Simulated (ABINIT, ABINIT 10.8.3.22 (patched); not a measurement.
## K2S (Fm-3m): one start, several treatments of the self-energy

Wanted: the gap of K2S (Fm-3m) under several approximations, with cost.

Main program and level: ABINIT 10.8.3.22 (patched build); LDA and many-body steps on it, plane waves.

## (1) The structure

Symmetry: Fm-3m, No. 225, cubic system. Conventional cell: a = 7.391 Å, b = 7.391 Å, c = 7.391 Å, α = 90.00°, β = 90.00°, γ = 90.00°. Nearest to K lie 4 S at 3.20 Å. Nearest to S lie 8 K at 3.20 Å. Farther neighbours and most contacts between anions are not listed.

The cell and positions come from the Crystallography Open Database and are kept as given unless a step says otherwise.

## (2) Empty states on the mesh, 2×2×2 mesh, 96 bands

This step: ABINIT 10.8.3.22 (patched build); DFT, LDA, plane waves, norm-conserving pseudopotentials.

The sums over transitions need many empty states on a uniform mesh; this step solves for them.

Contents of run.abi:

```
acell 3*1.0 Angstrom
rprim 
  -0.000000000000 3.695500000000 3.695500000000
  3.695500000000 -0.000000000000 3.695500000000
  3.695500000000 3.695500000000 -0.000000000000
ntypat 2
znucl 19 16
natom 3
typat 1 1 2
xred 
  0.250000000000 0.250000000000 0.250000000000
  0.750000000000 0.750000000000 0.750000000000
  0.000000000000 0.000000000000 0.000000000000
pp_dirpath "pseudos"
pseudos "K.upf, S.upf"
ecut 32
ngkpt 2 2 2
nshiftk 1
shiftk 0 0 0
kptopt 1
chksymbreak 0
iscf -2
irdden 1
istwfk *1
nband 96
nbdbuf 8
tolwfr 1e-09
nstep 60
prtvol 0
indata_prefix "in"
outdata_prefix "out"
tmpdata_prefix "tmp"
```

Command:

```bash
> abinit run.abi > log
```

Numbers of over 12 decimals in the logs are rounded to 6 here.

Log:

```text
.Version 10.8.3.22 of ABINIT. v10.8.2 released Aug 2026.

 Symmetries : space group Fm -3 m (#225); Bravais cF (face-center cubic)
[... echo of the input left out ...]
== DATASET  1 ==================================================================
-   mpi_nproc: 1, omp_nthreads: -1 (-1 if OMP is not activated)

--- !DatasetInfo
iteration_state: {dtset: 1, }
dimensions: {natom: 3, nkpt: 3, mband: 96, nsppol: 1, nspinor: 1, nspden: 1, mpw: 5961, }
cutoff_energies: {ecut:  32.0, pawecutdg:  -1.0, }
[...]
1.54622    1.55772    1.55772    1.55772    1.58448    1.68815    1.68815    1.68815
   1.70067    1.70067    1.70067    1.70078    1.70078    1.70078    1.70657    1.77691
 prteigrs : prtvol=0 or 1, do not print more k-points.

== END DATASET(S) ==============================================================
================================================================================

 -outvars: echo values of variables after computation  --------
            nband          96
             nkpt           3
          spgroup         225
 [... the other variables as echoed above ...]

 Calculation completed.
```

The job ended after 43 s (1 MPI rank of Arm Neoverse V2, shared host; peak memory 0.1 GiB).

Numbers from this step:

* gap: 2.119 eV
* k of the valence top: 0.5, 0.5, 0
* k of the conduction bottom: 0, 0, 0
* least direct gap: 2.332 eV
* k points computed: 3
* lowest point of the top converged band, above the valence top: 41.30 eV

On this mesh the gap is 2.119 eV.

The density comes from a self-consistent run that is not shown.

## (3) Screening, 2×2×2 mesh, 88 bands, screening to 122.5 eV

The RPA dielectric matrix is built and inverted for each q.

This step: RPA screening on LDA, plane waves, norm-conserving pseudopotentials.

run.abi: that of step 2 with these lines changed.

```diff
@@ -21,10 +21,11 @@
 chksymbreak 0
-iscf -2
-irdden 1
 istwfk *1
-nband 96
-nbdbuf 8
-tolwfr 1e-09
-nstep 60
-prtvol 0
+occopt 1
+irdwfk 1
+optdriver 3
+nband 88
+ecuteps 4.5
+inclvkb 2
+awtr 1
+symchi 1
 indata_prefix "in"
```

Command:

```bash
> abinit run.abi > log
```

Log:

```text
.Version 10.8.3.22 of ABINIT. v10.8.2 released Aug 2026.

 Symmetries : space group Fm -3 m (#225); Bravais cF (face-center cubic)
[... echo of the input left out ...]
== DATASET  1 ==================================================================
-   mpi_nproc: 1, omp_nthreads: -1 (-1 if OMP is not activated)

--- !DatasetInfo
iteration_state: {dtset: 1, }
dimensions: {natom: 3, nkpt: 3, mband: 88, nsppol: 1, nspinor: 1, nspden: 1, mpw: 5961, }
cutoff_energies: {ecut:  32.0, pawecutdg:  -1.0, }
electrons: {nelect:   2.40000000E+01, charge:   0.00000000E+00, occopt:   1.00000000E+00, tsmear:   1.00000000E-02, }

 SCREENING: Calculation of the susceptibility and dielectric matrices

 Based on a program developped by R.W. Godby, V. Olevano, G. Onida, and L. Reining.
 Incorporated in ABINIT by V. Olevano, G.-M. Rignanese, and M. Torrent.
.Using double precision arithmetic ; gwpc =  8

[... cell and pseudopotentials left out ...]
--------------------------------------------------------------------------------

 ==== K-mesh for the wavefunctions ====
 Number of points in the irreducible wedge :     3
[... list of points left out ...]
 Together with 48 symmetry operations and time-reversal symmetry
 yields     8 points in the full Brillouin Zone.

 ==== Q-mesh for the screening function ====
 Number of points in the irreducible wedge :     3
[... list of points left out ...]
 Together with 48 symmetry operations and time-reversal symmetry
 yields     8 points in the full Brillouin Zone.

 setmesh: FFT mesh size selected  =    36x   36x   36
          total number of points  =        46656

 vcoul_init : cutoff-mode = AUXILIARY_FUNCTION
 q-points for optical limit:   1
     1)      0.000010    0.000020    0.000030

- screening: taking advantage of time-reversal symmetry
- Maximum band index for partially occupied states nbvw = 12
- Remaining bands to be divided among processors   nbcw = 76
- Number of bands treated by each node ~76

 Number of electrons calculated from density =   24.0000; Expected =   24.0000
 average of density, n =  0.035234
 r_s =    1.8923
 omega_plasma =   18.1067 [eV]

 calculating chi0 at frequencies [eV] :
  1    0.000000E+00    0.000000E+00
  2    0.000000E+00    1.810665E+01

--------------------------------------------------------------------------------
  q-point number  1        q = ( 0.000000, 0.000000, 0.000000) [r.l.u.]
--------------------------------------------------------------------------------
[... chi0 elements left out ...]
 For q-point:  0.000010 0.000020 0.000030
  dielectric constant =   3.8567
  dielectric constant without local fields =   4.6950

  Average fulfillment of the sum rule on Im[epsilon] for q-point    1 :     59.15  [%]
[... wings left out ...]
  q-point number  2        q = ( 0.500000, 0.000000, 0.000000) [r.l.u.]
--------------------------------------------------------------------------------
[... chi0 elements left out ...]
  Average fulfillment of the sum rule on Im[epsilon] for q-point    2 :     65.67  [%]

 [... 1 further q-points ...]
```

Elapsed: 14 s, on 1 MPI rank; peak memory 0.31 GiB.

Numbers from this step:

```yaml
eps_infinity_with_local_fields_on_this_mesh_along_the_program_s_q_direction: 3.857
the_same_without_local_fields: 4.695
plasma_frequency: 18.11 eV
plane_waves_in_the_screening_matrix: 331
```

Local fields lower ε∞ by 18 %. On a Γ-centred mesh this coarse the value itself is usually too large, while a short band sum pulls it down.

## (4) G0W0, Godby-Needs plasmon pole

The self-energy is evaluated for the states that the input lists, and the levels follow from it, in one-shot runs by the linearised quasiparticle equation.

This step: G0W0 on LDA, plane waves, norm-conserving pseudopotentials.

run.abi: that of step 3 with these lines changed.

```diff
@@ -24,8 +24,17 @@
 irdwfk 1
-optdriver 3
+optdriver 4
 nband 88
+gwcalctyp 0
+ecutsigx 32
+symsigma 1
+nkptgw 2
+kptgw 
+  0.5000000000 0.5000000000 0.0000000000
+  0.0000000000 0.0000000000 0.0000000000
+bdgw 
+  11 14
+  10 15
 ecuteps 4.5
-inclvkb 2
-awtr 1
-symchi 1
+irdscr 1
+ppmodel 1
 indata_prefix "in"
```

Command:

```bash
> abinit run.abi > log
```

Log:

```text
.Version 10.8.3.22 of ABINIT. v10.8.2 released Aug 2026.

 Symmetries : space group Fm -3 m (#225); Bravais cF (face-center cubic)
[... echo of the input left out ...]
== DATASET  1 ==================================================================
-   mpi_nproc: 1, omp_nthreads: -1 (-1 if OMP is not activated)

--- !DatasetInfo
iteration_state: {dtset: 1, }
dimensions: {natom: 3, nkpt: 3, mband: 88, nsppol: 1, nspinor: 1, nspden: 1, mpw: 5961, }
cutoff_energies: {ecut:  32.0, pawecutdg:  -1.0, }
electrons: {nelect:   2.40000000E+01, charge:   0.00000000E+00, occopt:   1.00000000E+00, tsmear:   1.00000000E-02, }

 SIGMA: Calculation of the GW corrections

 Based on a program developped by R.W. Godby, V. Olevano, G. Onida, and L. Reining.
 Incorporated in ABINIT by V. Olevano, G.-M. Rignanese, and M. Torrent.
.Using double precision arithmetic ; gwpc =  8

[... cell and pseudopotentials left out ...]
--------------------------------------------------------------------------------

 ==== K-mesh for the wavefunctions ====
 Number of points in the irreducible wedge :     3
[... list of points left out ...]
 Together with 48 symmetry operations and time-reversal symmetry
 yields     8 points in the full Brillouin Zone.

 ==== Q-mesh for screening function ====
 Number of points in the irreducible wedge :     3
[... list of points left out ...]
 Together with 48 symmetry operations and time-reversal symmetry
 yields     8 points in the full Brillouin Zone.

 vcoul_init : cutoff-mode = AUXILIARY_FUNCTION
 q-points for optical limit:   1
     1)      0.000010    0.000020    0.000030
 setmesh: FFT mesh size selected  =    54x   54x   54
          total number of points  =       157464

 Number of electrons calculated from density =   24.0000; Expected =   24.0000
 average of density, n =  0.035234
 r_s =    1.8923
 omega_plasma =   18.1067 [eV]

 === KS Band Gaps ===
  >>>> For spin  1
   Minimum direct gap =   2.3320 [eV], located at k-point      :   0.0000  0.0000  0.0000
   Fundamental gap    =   2.1188 [eV], Top of valence bands at :   0.5000  0.5000  0.0000
                                       Bottom of conduction at :   0.0000  0.0000  0.0000
 SIGMA fundamental parameters:
 PLASMON POLE MODEL  1
 number of plane-waves for SigmaX                 5961
 number of plane-waves for SigmaC and W            331
 number of plane-waves for wavefunctions          5961
 number of bands                                    88
 number of independent spin polarizations            1
 number of spinorial components                      1
 number of k-points in IBZ                           3
 number of q-points in IBZ                           3
 number of symmetry operations                      48
 number of k-points in BZ                            8
 number of q-points in BZ                            8
 number of frequencies for dSigma/dE                 9
 frequency step for dSigma/dE [eV]                0.25
 number of omega for Sigma on real axis              0
 max omega for Sigma on real axis  [eV]           0.00
 zcut for avoiding poles [eV]                     0.10

 EPSILON^-1 parameters (SCR file):
 dimension of the eps^-1 matrix on file            331
 dimension of the eps^-1 matrix used               331
 number of plane-waves for wavefunctions          5961
 number of bands                                    88
 number of q-points in IBZ                           3
 number of frequencies                               2
 number of real frequencies                          1
 number of imag frequencies                          1

 matrix elements of self-energy operator (all in [eV])

 Perturbative Calculation

--- !SelfEnergy_ee
iteration_state: {dtset: 1, }
kpoint     : [   0.500,    0.500,    0.000, ]
spin       : 1
KS_gap     :    3.294
QP_gap     :    4.924
Delta_QP_KS:    1.631
data: !SigmaeeData |
     Band     E0 <VxcDFT>   SigX SigC(E0)      Z dSigC/dE  Sig(E)    E-E0       E
       11   1.407 -12.001 -14.975   1.994   0.779  -0.284 -12.764  -0.763   0.644
       12   1.407 -12.001 -14.975   1.994   0.779  -0.284 -12.764  -0.763   0.644
       13   4.701  -6.412  -2.539  -2.838   0.838  -0.193  -5.545   0.868   5.568
       14   6.467  -8.851  -3.812  -3.063   0.829  -0.206  -7.213   1.638   8.105

--- !SelfEnergy_ee
iteration_state: {dtset: 1, }
kpoint     : [   0.000,    0.000,    0.000, ]
spin       : 1
KS_gap     :    2.332
QP_gap     :    3.954
Delta_QP_KS:    1.622
data: !SigmaeeData |
     Band     E0 <VxcDFT>   SigX SigC(E0)      Z dSigC/dE  Sig(E)    E-E0       E
       10   1.194 -11.601 -14.502   1.976   0.779  -0.283 -12.322  -0.722   0.472
       11   1.194 -11.601 -14.502   1.976   0.779  -0.283 -12.322  -0.722   0.472
       12   1.194 -11.601 -14.502   1.976   0.779  -0.283 -12.322  -0.722   0.472
       13   3.526  -6.862  -2.900  -2.883   0.834  -0.199  -5.962   0.901   4.427
       14   6.681  -9.293  -4.021  -3.028   0.828  -0.207  -7.434   1.859   8.540
       15   6.681  -9.293  -4.021  -3.028   0.828  -0.207  -7.434   1.859   8.540

== END DATASET(S) ==============================================================
================================================================================

 -outvars: echo values of variables after computation  --------
           etotal      0.0000000000E+00
            nband          88
             nkpt           3
          spgroup         225
 [... the other variables as echoed above ...]

 Calculation completed.
```

Wall time 16 s (1 MPI rank); peak memory 0.34 GiB.

This step gave:

```
G0W0 gap on the points computed              : 3.783 eV
starting gap on the mesh                     : 2.119 eV
k of the valence top                         : 0.5, 0.5, 0
k of the conduction bottom                   : 0, 0, 0
Z at the valence top                         : 0.779
Z at the conduction bottom                   : 0.834
least direct G0W0 gap on the computed points : 3.955 eV
```

The gap on the mesh goes from 2.12 eV to 3.78 eV, a correction of +1.66 eV.

## (5) G0W0, Hybertsen-Louie plasmon pole

run.abi: that of step 4 with these lines changed.

```diff
@@ -38,3 +38,3 @@
 irdscr 1
-ppmodel 1
+ppmodel 2
 indata_prefix "in"
```

Command:

```bash
> abinit run.abi > log
```

Log:

```text
.Version 10.8.3.22 of ABINIT. v10.8.2 released Aug 2026.

 Symmetries : space group Fm -3 m (#225); Bravais cF (face-center cubic)
[... echo of the input left out ...]
== DATASET  1 ==================================================================
-   mpi_nproc: 1, omp_nthreads: -1 (-1 if OMP is not activated)

--- !DatasetInfo
iteration_state: {dtset: 1, }
dimensions: {natom: 3, nkpt: 3, mband: 88, nsppol: 1, nspinor: 1, nspden: 1, mpw: 5961, }
cutoff_energies: {ecut:  32.0, pawecutdg:  -1.0, }
electrons: {nelect:   2.40000000E+01, charge:   0.00000000E+00, occopt:   1.00000000E+00, tsmear:   1.00000000E-02, }

 SIGMA: Calculation of the GW corrections

 Based on a program developped by R.W. Godby, V. Olevano, G. Onida, and L. Reining.
 Incorporated in ABINIT by V. Olevano, G.-M. Rignanese, and M. Torrent.
.Using double precision arithmetic ; gwpc =  8

[... cell and pseudopotentials left out ...]
--------------------------------------------------------------------------------

 ==== K-mesh for the wavefunctions ====
 Number of points in the irreducible wedge :     3
[... list of points left out ...]
 Together with 48 symmetry operations and time-reversal symmetry
 yields     8 points in the full Brillouin Zone.

 ==== Q-mesh for screening function ====
 Number of points in the irreducible wedge :     3
[... list of points left out ...]
 Together with 48 symmetry operations and time-reversal symmetry
 yields     8 points in the full Brillouin Zone.

 vcoul_init : cutoff-mode = AUXILIARY_FUNCTION
 q-points for optical limit:   1
     1)      0.000010    0.000020    0.000030
 setmesh: FFT mesh size selected  =    54x   54x   54
          total number of points  =       157464

 Number of electrons calculated from density =   24.0000; Expected =   24.0000
[...]
number of omega for Sigma on real axis              0
 max omega for Sigma on real axis  [eV]           0.00
 zcut for avoiding poles [eV]                     0.10

 EPSILON^-1 parameters (SCR file):
 dimension of the eps^-1 matrix on file            331
 dimension of the eps^-1 matrix used               331
 number of plane-waves for wavefunctions          5961
 number of bands                                    88
 number of q-points in IBZ                           3
 number of frequencies                               2
 number of real frequencies                          1
 number of imag frequencies                          1

 matrix elements of self-energy operator (all in [eV])

 Perturbative Calculation

--- !SelfEnergy_ee
iteration_state: {dtset: 1, }
kpoint     : [   0.500,    0.500,    0.000, ]
spin       : 1
KS_gap     :    3.294
QP_gap     :    5.113
Delta_QP_KS:    1.820
data: !SigmaeeData |
     Band     E0 <VxcDFT>   SigX SigC(E0)      Z dSigC/dE  Sig(E)    E-E0       E
       11   1.407 -12.001 -14.975   1.735   0.835  -0.198 -13.035  -1.034   0.373
       12   1.407 -12.001 -14.975   1.735   0.835  -0.198 -13.035  -1.034   0.373
       13   4.701  -6.412  -2.539  -2.982   0.881  -0.135  -5.627   0.786   5.486
[...]
--- !SelfEnergy_ee
iteration_state: {dtset: 1, }
kpoint     : [   0.000,    0.000,    0.000, ]
spin       : 1
KS_gap     :    2.332
QP_gap     :    4.105
Delta_QP_KS:    1.773
data: !SigmaeeData |
     Band     E0 <VxcDFT>   SigX SigC(E0)      Z dSigC/dE  Sig(E)    E-E0       E
[...]
14   6.681  -9.293  -4.021  -3.201   0.872  -0.147  -7.487   1.805   8.486
       15   6.681  -9.293  -4.021  -3.201   0.872  -0.147  -7.487   1.805   8.486

== END DATASET(S) ==============================================================
================================================================================

 -outvars: echo values of variables after computation  --------
           etotal      0.0000000000E+00
            nband          88
             nkpt           3
          spgroup         225
 [... the other variables as echoed above ...]

 Calculation completed.
```

The job ended after 15 s (1 MPI rank; peak memory 0.34 GiB).

Numbers from this step:

```
G0W0 gap on the points computed              : 3.92 eV
starting gap on the mesh                     : 2.119 eV
k of the valence top                         : 0.5, 0.5, 0
k of the conduction bottom                   : 0, 0, 0
Z at the valence top                         : 0.835
Z at the conduction bottom                   : 0.877
least direct G0W0 gap on the computed points : 4.105 eV
```

Against G0W0 in ABINIT (2×2×2 mesh, 88 bands, screening to 122.5 eV, Godby-Needs plasmon pole), the gap moves by +0.137 eV.

## (6) G0W0, von der Linden-Horsch plasmon pole

run.abi: that of step 5 with these lines changed.

```diff
@@ -38,3 +38,3 @@
 irdscr 1
-ppmodel 2
+ppmodel 3
 indata_prefix "in"
```

Command:

```bash
> abinit run.abi > log
```

Log:

```text
.Version 10.8.3.22 of ABINIT. v10.8.2 released Aug 2026.

 Symmetries : space group Fm -3 m (#225); Bravais cF (face-center cubic)
[... echo of the input left out ...]
== DATASET  1 ==================================================================
-   mpi_nproc: 1, omp_nthreads: -1 (-1 if OMP is not activated)

--- !DatasetInfo
iteration_state: {dtset: 1, }
dimensions: {natom: 3, nkpt: 3, mband: 88, nsppol: 1, nspinor: 1, nspden: 1, mpw: 5961, }
cutoff_energies: {ecut:  32.0, pawecutdg:  -1.0, }
[...]
Band     E0 <VxcDFT>   SigX SigC(E0)      Z dSigC/dE  Sig(E)    E-E0       E
[...]
14   6.681  -9.293  -4.021  -3.281   0.887  -0.127  -7.526   1.767   8.448
       15   6.681  -9.293  -4.021  -3.281   0.887  -0.127  -7.526   1.767   8.448

== END DATASET(S) ==============================================================
================================================================================

 -outvars: echo values of variables after computation  --------
           etotal      0.0000000000E+00
            nband          88
             nkpt           3
          spgroup         225
 [... the other variables as echoed above ...]

 Calculation completed.
```

Elapsed: 7.4 s, on 1 MPI rank; peak memory 0.33 GiB.

Numbers from this step:

```
G0W0 gap on the points computed              : 3.917 eV
starting gap on the mesh                     : 2.119 eV
k of the valence top                         : 0.5, 0.5, 0
k of the conduction bottom                   : 0, 0, 0
least direct G0W0 gap on the computed points : 4.104 eV
```

Against G0W0 in ABINIT (2×2×2 mesh, 88 bands, screening to 122.5 eV, Godby-Needs plasmon pole), the gap moves by +0.134 eV.

(Continued in part 2 of 3.)

[Paths, hosts, dates, memory and timing lines, banners, echoed tables and standing remarks are left out of the program output.]

[Logs are printed without paths, hosts, clocks, repeated set-up lines and the standing remarks that a program may print on its own settings, such as how far it seeks lower states.]

[Runs of the session that timed out or met a known fault of the program may be left out.]

[Hosts, paths, dates, database ids (printed as entryN), source tags and the programs' standing remarks are cut or masked in the printed files.]

[G0W0 gaps are taken among the corrected bands and points alone; a level outside them can change the order at an edge.]

[Where the unnamed code stands beside ABINIT at settings called matched, ABINIT's density can come from a denser mesh and the files from another edition; pairs whose starting gaps differed by over 0.03 eV were left out, so agreement reads better than it is.]
